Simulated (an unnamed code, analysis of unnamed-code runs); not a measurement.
# Calculated records

## MgH2 (Pbcn), nudged elastic band: V_H hop (2.6 Å) (q = +1)

The cell holds 95 atoms: 32 Mg and 63 H. Cell: a = 8.952 Å, b = 10.787 Å, c = 9.789 Å, α = 90.0°, β = 90.0°, γ = 90.0°. It derives from MgH2 (space group Pbcn). Nearest the centre at fractional (0.751, 0.446, 0.625): H65 at 1.17 Å, Mg86 at 1.71 Å, H95 at 2.15 Å, H80 at 2.17 Å, Mg49 at 2.43 Å, H66 at 2.53 Å, Mg62 at 2.54 Å, H55 at 2.57 Å. The cell carries charge +1.

- method: plane-wave PAW DFT, PBEsol; relaxation of all atoms of a defect supercell at fixed charge in a uniform background (and 1 further level or step)
- program: unnamed code
- settings of one run: cutoff 420 eV, 1×1×1 k-mesh, hop length ideal 2.64225 Å
- cost: 3 runs, 3.8 min in all on 4 threads of Arm Neoverse V2, shared host (the runs of this entry)
- notes: The cell carries charge +1 in a uniform background. One k-point samples the zone, so gaps and level spacings can miss the band edges. Limits: one k-point off the zone centre stands for the whole zone; periodic copies of the defect are only 9.0 Å apart.
- barrier forward: 0.35 eV
- barrier backward: 0.35 eV
- end less start: 0.00 eV
- hop length: 2.33 Å
- band iterations, as the log counts them: 6

The top of the band lies 0.35 eV above the start and 0.35 eV above the end, which are alike in energy and neighbours. For hydrogen, zero-point energy and tunnelling change the rate much, so no rate follows from this barrier alone.

## MgH2 (Pbcn), nudged elastic band: V_H hop (2.6 Å) (q = +1)

The cell holds 47 atoms: 16 Mg and 31 H. Cell: a = 8.549 Å, b = 8.549 Å, c = 8.549 Å, α = 116.9°, β = 101.8°, γ = 110.1°. It derives from MgH2 (space group Pbcn). Nearest the centre at fractional (0.321, 0.625, 0.697): H38 at 1.19 Å, Mg6 at 1.72 Å, H25 at 2.11 Å, H24 at 2.17 Å, Mg16 at 2.42 Å, Mg9 at 2.54 Å, H33 at 2.55 Å, H45 at 2.60 Å. The cell carries charge +1.

* method: plane-wave PAW DFT, PBEsol; relaxation of all atoms of a defect supercell at fixed charge in a uniform background (and 2 further levels or steps)
* program: unnamed code
* settings of one run: cutoff 420 eV, 1×1×1 k-mesh, hop length ideal 2.64226 Å
* cost: 4 runs, 34 s in all on 4 threads of Arm Neoverse V2, shared host (the runs of this entry)
* notes: The cell carries charge +1 in a uniform background. One k-point samples the zone, so gaps and level spacings can miss the band edges. Limits: sampling at the zone centre alone can move energies of charged and open-shell states by tenths of an eV or more in cells of this size; periodic copies of the defect are only 8.5 Å apart.
* barrier forward: 0.33 eV
* barrier backward: 0.33 eV
* end less start: 0.00 eV
* hop length: 2.35 Å
* band iterations, as the log counts them: 6

The top of the band lies 0.33 eV above the start and 0.33 eV above the end, which are alike in energy and neighbours. For hydrogen, zero-point energy and tunnelling change the rate much, so no rate follows from this barrier alone.

[Hosts, paths, dates, database ids (printed as entryN), source tags and the programs' standing remarks are cut or masked in the printed files.]
